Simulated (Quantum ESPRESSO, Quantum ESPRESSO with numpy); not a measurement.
# LiF: polar coupling, polarons and model mobilities

Wanted: Fröhlich constants, polaron energies and a first estimate of mobilities in LiF. The cell was relaxed beforehand at this level; its volume lies 5.3 % under that of the starting entry.

Method: DFT LDA, scalar-relativistic, plane waves, PseudoDojo stringent norm-conserving pseudopotentials, in Quantum ESPRESSO 7.5.

**1. The structure**

Symmetry: P6_3mc, No. 186, hexagonal system. Conventional cell: a = 3.029 Å, b = 3.029 Å, c = 4.649 Å, α = 90.00°, β = 90.00°, γ = 120.00°. Nearest to Li lie 4 F at 1.82 to 1.83 Å. F has 4 Li at 1.82 to 1.83 Å nearest. Farther neighbours and most contacts between anions are not listed.

**2. Ground state**

The self-consistent density of the unstrained cell, on which its band runs build.

The input, scf.in:

```
&CONTROL
  calculation = 'scf'
  prefix      = 'x'
  outdir      = './tmp'
  pseudo_dir  = './pseudo'
  tprnfor     = .true.
  tstress     = .true.
/
&SYSTEM
  ibrav       = 0
  nat         = 4
  ntyp        = 2
  ecutwfc     = 96.0
  occupations = 'fixed'
  nbnd        = 12
/
&ELECTRONS
  conv_thr         = 1.0d-12
  mixing_beta      = 0.7
  electron_maxstep = 100
/
ATOMIC_SPECIES
 Li      6.9400  Li.upf
 F      18.9984  F.upf
CELL_PARAMETERS angstrom
     3.028926639    0.000000000    0.000000000
    -1.514463319    2.623127416    0.000000000
     0.000000000    0.000000000    4.648956486
ATOMIC_POSITIONS crystal
 Li     0.333333333   0.666666667   0.384222858
 Li     0.666666667   0.333333333   0.884222858
 F      0.333333333   0.666666667   0.990775142
 F      0.666666667   0.333333333   0.490775142
K_POINTS automatic
 9 9 4 0 0 0
```

Command:

```sh
$ OMP_NUM_THREADS=1 mpirun -n 4 pw.x -nk 4 -in scf.in > scf.out
```

Log:

```text
Program PWSCF v.7.5

     This program is part of the open-source Quantum ESPRESSO suite
     for quantum simulation of materials; please cite
         "P. Giannozzi et al., J. Phys.:Condens. Matter 21 395502 (2009);
         "P. Giannozzi et al., J. Phys.:Condens. Matter 29 465901 (2017);
         "P. Giannozzi et al., J. Chem. Phys. 152 154105 (2020);
     in publications or presentations arising from this work. More details at

     Message from routine setup:
[...]
Total force =     0.000007     Total SCF correction =     0.000000

     Computing stress (Cartesian axis) and pressure

          total   stress  (Ry/bohr**3)                   (kbar)     P=       -0.19
  -0.00000115   0.00000000   0.00000000           -0.17        0.00        0.00
   0.00000000  -0.00000115   0.00000000            0.00       -0.17        0.00
   0.00000000   0.00000000  -0.00000148            0.00        0.00       -0.22

     Writing all to output data dir ./tmp/x.save/ :
     XML data file, charge density, pseudopotentials, collected wavefunctions

   JOB DONE.
[key lines of the parts left out:]
!    total energy              =    -127.70519509 Ry
convergence has been achieved in   9 iterations
```

Elapsed: 7.2 s, on 4 MPI ranks of Arm Neoverse V1, shared host; peak memory 0.08 GiB; 28 s of CPU time.

A gap read on the k-mesh alone can miss the band edges.

This step gave:

- free energy: -1737.5177 eV
- energy per atom: -434.3794 eV
- volume per atom: 9.234 Å³
- pressure: -0.01867 GPa
- gap on the ground-state mesh: 7.873 eV

At this level the gap is 7.87 eV on the k-mesh of the self-consistent run, which can miss the band edges.

**3. Effective masses**

The curvature is taken from levels at small steps around each extremum, in 13 directions and at two step lengths.

The input, bands.in:

```
&CONTROL
  verbosity = 'high'
  calculation = 'bands'
  prefix      = 'x'
  outdir      = './tmp'
  pseudo_dir  = './pseudo'
/
&SYSTEM
  nbnd = 20
  ibrav       = 0
  nat         = 4
  ntyp        = 2
  ecutwfc     = 96.0
  occupations = 'fixed'
/
&ELECTRONS
  diago_full_acc = .true.
  diago_thr_init = 1.0d-9
  conv_thr         = 1.0d-12
  mixing_beta      = 0.7
  electron_maxstep = 100
/
ATOMIC_SPECIES
 Li      6.9400  Li.upf
 F      18.9984  F.upf
CELL_PARAMETERS angstrom
     3.028926639    0.000000000    0.000000000
    -1.514463319    2.623127416    0.000000000
     0.000000000    0.000000000    4.648956486
ATOMIC_POSITIONS crystal
 Li     0.333333333   0.666666667   0.384222858
 Li     0.666666667   0.333333333   0.884222858
 F      0.333333333   0.666666667   0.990775142
 F      0.666666667   0.333333333   0.490775142
K_POINTS crystal
 106
   0.000000000  0.000000000  0.000000000 1
   0.003856549 -0.001928275  0.000000000 1
   0.000000000  0.003339870  0.000000000 1
   0.000000000  0.000000000  0.005919235 1
   0.002726992  0.000998148  0.000000000 1
   0.002726992 -0.003725140  0.000000000 1
   0.002726992 -0.001363496  0.004185531 1
   0.002726992 -0.001363496 -0.004185531 1
      [... 98 more points cut here ...]
```

Command:

```sh
$ OMP_NUM_THREADS=1 mpirun -n 4 pw.x -nk 4 -in bands.in > bands.out
```

Log:

```text
[banner, memory and clock lines left out]
Program PWSCF v.7.5

     Atomic positions and unit cell read from directory:
     ./tmp/x.save/

     Message from routine setup:
     using ibrav=0 with symmetry is DISCOURAGED, use correct ibrav instead

     G-vector sticks info

     bravais-lattice index     =            0
     lattice parameter (alat)  =       5.7238  a.u.
     unit-cell volume          =     249.2644 (a.u.)^3
     number of atoms/cell      =            4
     number of atomic types    =            2
     number of electrons       =        20.00
[...]
18.8922  20.1729  23.1879  23.9258

          k = 0.0000 0.0039 0.0000 (  3945 PWs)   bands (ev):

[...]
18.8922  20.1729  23.1879  23.9258

          k = 0.0000 0.0000 0.0039 (  3945 PWs)   bands (ev):

[...]
18.8917  20.1716  23.1946  23.9274

     [... levels at further points cut ...]
          k = 0.0083-0.0083-0.0083 (  3957 PWs)   bands (ev):

   -39.9152 -39.8464 -19.9190 -19.6179  -3.3169  -1.4248  -1.4244  -1.0342
    -1.0326  -0.7898   7.0886  11.4965  14.9686  17.6732  17.6786  18.8928
    18.8932  20.1664  23.1573  23.9188

     XML data file, pseudopotentials, collected wavefunctions
```

Run time: 15 s. Hardware: 4 MPI ranks; peak memory 0.09 GiB.

Numbers from this step:

```yaml
gap: 7.873 eV
least_direct_gap_at_the_extrema: 7.873 eV
```

Principal masses from central differences at 0.008 and 0.03 1/Å; none where several bands meet, where no mass tensor could be fitted or where the gap at the point is too small for a parabola; 0.04 and 0.08 1/Å away from Γ, extrapolated to zero step, since the plane-wave count jumps with k. Band extrema:

```csv
band,point,k1,k2,k3,valleys in the zone,degeneracy,E - E_VBM (eV),direct gap there (eV),m1 (m_e),m2 (m_e),m3 (m_e),DOS mass of one valley (m_e),conductivity mass (m_e),non-parabolicity (1/eV)
conduction,Γ,0,0,0,1,1,7.873,7.873,0.853,0.887,0.887,0.876,0.875,-
valence,Γ,0,0,0,1,1,0,7.873,0.999,6.31,6.31,3.41,2.28,-
```

The refined gap is 7.873 eV, within a few meV of the value on the ground-state mesh.

**4. Deformation potentials**

Levels of different cells share no zero. Differences between bands need none; single edges are taken against the potential at the nuclei and a deep semicore band.

This step: DFT LDA, scalar-relativistic, plane waves, PseudoDojo stringent norm-conserving pseudopotentials (Quantum ESPRESSO with numpy post-processing).

Numbers from this step:

```yaml
modulus_for_uniform_scaling_voigt: 65.7 GPa
conduction_volume_potential: -3.328 eV, from the deepest semicore band
valence_volume_potential: 2.274 eV, from the deepest semicore band
longitudinal_constants: 95.4, 95.4, 66.4 GPa, along x, y and z of the run's Cartesian frame, ions relaxed
effective_acoustic_potentials: 3.46, 2.69 eV, electrons and holes, as the scattering model takes them: the volume part, with a shear part where a uniaxial potential or b and d were obtained; below cubic symmetry the r.m.s. over the strain directions that were run, each counted once
bulk_modulus: 62.6 GPa
volume_deformation_potential_of_the_gap: -5.602 eV, dE_gap/dlnV
pressure_coefficient_of_the_gap: 71.1 meV/GPa
```

Central differences at +-0.01; hydro per unit volume strain; mean over a degenerate set; potential at the nuclei: smooth potential under a Gaussian of 0.2 Å, mean over atoms; neither reference gives absolute potentials. Deformation, by row:

```csv
strain,band,point,kx (Å⁻¹),ky (Å⁻¹),kz (Å⁻¹),"dE/d(strain), from the electrostatic potential at the nuclei (eV)",the same from the deepest semicore band (eV),lowest branch less the mean (eV),highest branch less the mean (eV)
hydro,conduction,Γ,0,0,0,-4.458,-3.328,-,-
hydro,valence,Γ,0,0,0,1.143,2.274,-,-
xx,conduction,Γ,0,0,0,-4.375,-3.119,-,-
xx,valence,Γ,0,0,0,2.457,3.713,-,-
zz,conduction,Γ,0,0,0,-4.653,-3.779,-,-
zz,valence,Γ,0,0,0,-1.723,-0.849,-,-
```

One per cent more volume, by uniform scaling, moves the gap of 7.87 eV by -56 meV.

**5. Zone-centre phonons and dielectric response**

The response to fields and displacements at Γ gives ε∞, the Born charges and the optical modes.

This step: DFT LDA, scalar-relativistic, plane waves, PseudoDojo stringent norm-conserving pseudopotentials (Quantum ESPRESSO 7.5).

The input, ph.in:

```
phonons
&INPUTPH
  prefix = 'x'
  outdir = './tmp'
  fildyn = 'g.dyn'
  tr2_ph = 1.0d-16
  epsil  = .true.
/
0.000000000 0.000000000 0.000000000
```

scf.in is that of step 2.

Command:

```sh
$ OMP_NUM_THREADS=1 mpirun -n 4 ph.x -nk 4 -in ph.in > ph.out
```

Log:

```text
[banner, memory and clock lines left out]
Program PHONON v.7.5

     ./tmp/x.save/

     IMPORTANT: XC functional enforced from input :
     Exchange-correlation= PW
                           (   1   4   0   0   0   0   0)
     Any further DFT definition will be discarded
     Please, verify this is what you really want

     G-vector sticks info

     Reading collected, re-writing distributed wavefunctions in ./tmp/

     Number and degeneracy of irreps per q-point
       N         xq(1)         xq(2)         xq(3)   N irreps
[...]
**************************************************************************

     Mode symmetry, C_6v (6mm)  point group:

     freq (   1-   2) =          6.4  [cm-1]   --> E_1             I+R
     freq (   3-   3) =          8.9  [cm-1]   --> A_1             I+R
     freq (   4-   5) =        153.0  [cm-1]   --> E_2             R
     freq (   6-   6) =        361.5  [cm-1]   --> B_1
     freq (   7-   7) =        431.7  [cm-1]   --> A_1             I+R
     freq (   8-   9) =        499.3  [cm-1]   --> E_2             R
     freq (  10-  11) =        499.3  [cm-1]   --> E_1             I+R
     freq (  12-  12) =        555.7  [cm-1]   --> B_1
```

It took 3.3 min on 4 MPI ranks; peak memory 0.31 GiB.

ε∞:

```
1.93 0.00 0.00
0.00 1.93 0.00
0.00 0.00 1.95
```

Born charge (rows field, columns displacement), before the sum rule (e), principal values of the symmetric part by kind of site:

```csv
atom,atoms with these values,low,middle,high,mean
Li1,2,0.9692,0.9692,0.9913,0.9766
F3,2,-0.9910,-0.9689,-0.9689,-0.9763
```

In full for F3:

```
-0.9689  0.0000  0.0000
 0.0000 -0.9689  0.0000
 0.0000  0.0000 -0.9910
```

Normalised displacements of the dynamical-matrix file; no sum rule. The modes at Γ (shares of kinetic energy by element, %):

```csv
mode,frequency (cm⁻¹),symmetry,Li %,F %
1,6.4,E_1 I+R,27,73
2,6.4,E_1 I+R,27,73
3,8.9,A_1 I+R,27,73
4,153.0,E_2 R,24,76
5,153.0,E_2 R,24,76
6,361.5,B_1,0,100
7,431.7,A_1 I+R,73,27
8,499.3,E_2 R,76,24
9,499.3,E_2 R,76,24
10,499.3,E_1 I+R,73,27
11,499.3,E_1 I+R,73,27
12,555.7,B_1,100,0
```

Displacements in mode 4 (153.0 cm⁻¹), the largest set to 1:
```
Li1  0.43  0.92  0.00
Li2 -0.43 -0.92  0.00
F3  -0.46 -1.00  0.00
F4   0.46  1.00  0.00
```

Displacements in mode 8 (499.3 cm⁻¹), the largest set to 1:
```
Li1  0.46  1.00  0.00
Li2 -0.46 -1.00  0.00
F3   0.16  0.34  0.00
F4  -0.16 -0.34  0.00
```

The three lowest modes stand at up to 9 cm⁻¹ in size, where pure translations would give zero.

**6. dynmat.x**

The dynamical matrix is diagonalised with the sum rule, and the modes' dipoles give the ionic part of the static constant.

The input, dynmat.in:

```
&INPUT
  fildyn = 'g.dyn'
  asr    = 'simple'
  fileig = 'dynmat.eig'
  lperm  = .true.
/
```

Command:

```sh
$ dynmat.x -in dynmat.in > dynmat.out
```

Log:

```text
[banner, memory and clock lines left out]
Program DYNMAT v.7.5

     Reading Dynamical Matrix from file g.dyn
     ...Force constants read
     ...epsilon and Z* read
     A direction for q was not specified:TO-LO splitting will be absent

     Polarizability (A^3 units)
     multiply by 0.762318 for Clausius-Mossotti correction
         2.733163   -0.000000    0.000000
        -0.000000    2.733163    0.000000
         0.000000    0.000000    2.781809

     IR activities are in (D/A)^2/amu units

# mode   [cm-1]    [THz]      IR
    1      0.00    0.0000    0.0000
[...]
freq (    8) =      14.965364 [THz] =     499.190823 [cm-1]
[...]
freq (    9) =      14.965364 [THz] =     499.190823 [cm-1]
[...]
freq (   10) =      14.967916 [THz] =     499.275920 [cm-1]
[...]
freq (   11) =      14.967916 [THz] =     499.275920 [cm-1]
[...]
freq (   12) =      16.653645 [THz] =     555.505803 [cm-1]
[...]
(  0.000000   0.000000     0.000000   0.000000     0.015011   0.000000   )
 ( -0.000000   0.000000    -0.000000   0.000000    -0.015011   0.000000   )
 **************************************************************************
```

Run time: 0.45 s. Hardware: 1 thread; peak memory 0.31 GiB.

Unit eigenvectors of the mass-weighted matrix after the sum rule; no LO-TO term. Modes at Γ, with each element's share of the kinetic energy:

```csv
mode,frequency (cm⁻¹),symmetry,Li %,F %
1,0.0,E_1 I+R,27,73
2,0.0,E_1 I+R,27,73
3,0.0,A_1 I+R,27,73
4,152.9,E_2 R,24,76
5,152.9,E_2 R,24,76
6,361.4,B_1,0,100
7,431.6,A_1 I+R,73,27
8,499.2,E_2 R,76,24
9,499.2,E_2 R,76,24
10,499.3,E_1 I+R,73,27
11,499.3,E_1 I+R,73,27
12,555.5,B_1,100,0
```

Each mode apart, no LO-TO term. Lines of the infrared spectrum (strongest = 100):

```csv
position (cm⁻¹),lines merged,label,"IR intensity, relative"
153,2,E_2 R,0.0
361,1,B_1,0.0
432,1,A_1 I+R,52
499,2,E_2 R,0.0
499,2,E_1 I+R,100
556,1,B_1,0.0
```

ε₀ (ions relaxed, fixed cell):

```
3.90 0.00 0.00
0.00 3.90 0.00
0.00 0.00 4.71
```

The highest mode in this list at Γ, 555.5 cm⁻¹, is mostly motion of Li (100 % of the kinetic energy). The strongest infrared line lies at 499 cm⁻¹ (E_1 I+R), followed by 432 (A_1 I+R).

**7. Zone-centre modes with the field of longitudinal waves**

The input, dynmat.in:

```
&INPUT
  fildyn = 'g.dyn'
  asr    = 'simple'
  fileig = 'dynmat.eig'
  q(1)   = 1.0
  q(2)   = 0.0
  q(3)   = 0.0
/
```

Command:

```sh
$ dynmat.x -in dynmat.in > dynmat.out
```

Log:

```text
[banner, memory and clock lines left out]
Program DYNMAT v.7.5

     Reading Dynamical Matrix from file g.dyn
     ...Force constants read
     ...epsilon and Z* read

     Polarizability (A^3 units)
     multiply by 0.762318 for Clausius-Mossotti correction
         2.733163   -0.000000    0.000000
        -0.000000    2.733163    0.000000
         0.000000    0.000000    2.781809

     IR activities are in (D/A)^2/amu units

# mode   [cm-1]    [THz]      IR
    1     -0.00   -0.0000    0.0000
    2     -0.00   -0.0000    0.0000
    3      0.00    0.0000    0.0000
[...]
freq (    8) =      14.965364 [THz] =     499.190823 [cm-1]
[...]
freq (    9) =      14.965364 [THz] =     499.190823 [cm-1]
[...]
freq (   10) =      14.967916 [THz] =     499.275920 [cm-1]
[...]
freq (   11) =      16.653645 [THz] =     555.505803 [cm-1]
[...]
freq (   12) =      21.289941 [THz] =     710.155975 [cm-1]
[...]
(  0.242621   0.000000    -0.000000   0.000000     0.000000   0.000000   )
 (  0.242621   0.000000    -0.000000   0.000000     0.000000   0.000000   )
 **************************************************************************
```

It took 0.45 s on 1 thread; peak memory 0.31 GiB.

**8. Zone-centre modes with the field of longitudinal waves**

The input, dynmat.in:

```
&INPUT
  fildyn = 'g.dyn'
  asr    = 'simple'
  fileig = 'dynmat.eig'
  q(1)   = 0.0
  q(2)   = 0.0
  q(3)   = 1.0
/
```

Command:

```sh
$ dynmat.x -in dynmat.in > dynmat.out
```

Log:

```text
[banner, memory and clock lines left out]
Program DYNMAT v.7.5

     Reading Dynamical Matrix from file g.dyn
     ...Force constants read
     ...epsilon and Z* read

     Polarizability (A^3 units)
     multiply by 0.762318 for Clausius-Mossotti correction
         2.733163   -0.000000    0.000000
        -0.000000    2.733163    0.000000
         0.000000    0.000000    2.781809

     IR activities are in (D/A)^2/amu units

# mode   [cm-1]    [THz]      IR
    1      0.00    0.0000    0.0000
    2      0.00    0.0000    0.0000
    3      0.00    0.0000    0.0000
[...]
freq (    8) =      14.965364 [THz] =     499.190823 [cm-1]
[...]
freq (    9) =      14.967916 [THz] =     499.275920 [cm-1]
[...]
freq (   10) =      14.967916 [THz] =     499.275920 [cm-1]
[...]
freq (   11) =      16.653645 [THz] =     555.505803 [cm-1]
[...]
freq (   12) =      20.128111 [THz] =     671.401523 [cm-1]
[...]
(  0.000000   0.000000    -0.000000   0.000000    -0.242621   0.000000   )
 ( -0.000000   0.000000     0.000000   0.000000    -0.242621   0.000000   )
 **************************************************************************
```

It took 0.45 s on 1 thread; peak memory 0.31 GiB.

**9. Polaron and mobility models**

The masses and dielectric data now enter closed formulas: Feynman's polaron for polar coupling.

This step: DFT LDA, scalar-relativistic, plane waves, PseudoDojo stringent norm-conserving pseudopotentials (Quantum ESPRESSO with numpy post-processing).

Isotropic Froehlich model, one effective LO mode; binding, v, w, mass and radius near 0 K, while the mobility takes v and w at 300 K. Polarons, by row:

```csv
carrier,Froehlich alpha,alpha hw (meV),Feynman binding energy (meV),v,w,model mass v²/w² (band masses),radius (Å),Hellwarth mobility at 300 K (cm²/Vs)
electron,3.27,280,295,3.44,2.45,1.97,9.49,10.8
hole,6.45,553,632,5.17,1.69,9.31,2.91,0.972
```

Polar modes alone. Table of electron mobility, Hellwarth polaron by temperature:

```csv
temperature (K),"electron mobility, Hellwarth polaron (cm²/Vs)"
100,3240
150,170
200,41.3
300,10.8
400,5.7
500,3.98
700,2.72
```

Polar modes alone. The hole mobility, Hellwarth polaron by temperature:

```csv
temperature (K),"hole mobility, Hellwarth polaron (cm²/Vs)"
100,302
150,17
200,4.14
300,0.972
400,0.462
500,0.303
700,0.205
```

Formulas: α = (e²/4πε₀ħ)(1/ε∞ − 1/ε₀)√(m/2ħω) with the density-of-states mass of one valley; Feynman's variational v and w at temperature (Ōsaka), with Hellwarth's mobility on the conductivity mass; acoustic rate ∝ D² kT g(E)/C; Brooks–Herring impurities; elastic rates added at each energy, and the polar term solved with its in-scattering on Rode's ladder of energies E ± ħω; hydrogenic level 13.6 eV · m/ε₀² on the conductivity mass.

The models took:

| Quantity | Value |
| --- | --- |
| masses from | DFT LDA, scalar-relativistic, plane waves, PseudoDojo stringent norm-conserving pseudopotentials  |
| coupling from | DFT LDA, scalar-relativistic, plane waves, PseudoDojo stringent norm-conserving pseudopotentials  |
| ε∞ | 1.935  |
| ε static | 4.173  |
| LO energy | 85.65 meV, effective (Hellwarth-Biaggio B) |
| longitudinal modulus | 85.7 GPa |
| potential reference | deepest semicore band  |
| electron DOS mass | 0.876 m_e, one valley and band |
| electron conductivity mass | 0.875 m_e |
| electron valleys or bands | 1  |
| hole DOS mass | 3.41 m_e, one valley and band |
| hole conductivity mass | 2.28 m_e |
| hole valleys or bands | 1  |

**10. Results**

```yaml
electron_polaron: α = 3.27, binding 295 meV, Hellwarth mobility (polar modes) 10.8 cm²/Vs at 300 K
hole_polaron: α = 6.45, binding 632 meV, Hellwarth mobility (polar modes) 0.972 cm²/Vs at 300 K
```

In words: The electron couples with intermediate strength. The hole couples strongly (α over 6): the continuum model fails near the lattice spacing, and a small polaron is likely. No relaxation-time mobility is given for the electron: its polar coupling is too strong for a scattering picture. No relaxation-time mobility is given for the hole: its polar coupling is too strong for a scattering picture. The continuum model cannot tell whether a carrier traps itself on a few atoms, as holes do in many halides and oxides. The polaron radius of the hole lies under the size of the cell, where the continuum picture fails. The pressure coefficient in the table follows from the strain along each axis, since pressure strains this cell unevenly. The masses differ strongly by direction, which one averaged mobility hides. These are closed-form models on parabolic, isotropic bands, good for trends. They leave out intervalley, optical deformation and piezoelectric scattering, so where polar coupling is weak the mobilities can be several times too high, for holes up to ten times. Semilocal functionals usually give gaps that are too small, and light masses that are too light along with them. Below cubic symmetry pressure strains the axes unequally, so the pressure coefficient is built from the potentials along the axes and differs from −a/B.

[Launcher and loader lines and one remark on files are left out of these logs.]

[Logs are printed without paths, hosts, clocks, repeated set-up lines and the standing remarks that a program may print on its own settings, such as how far it seeks lower states.]

[Hosts, paths, dates, database ids (printed as entryN), source tags and the programs' standing remarks are cut or masked in the printed files.]
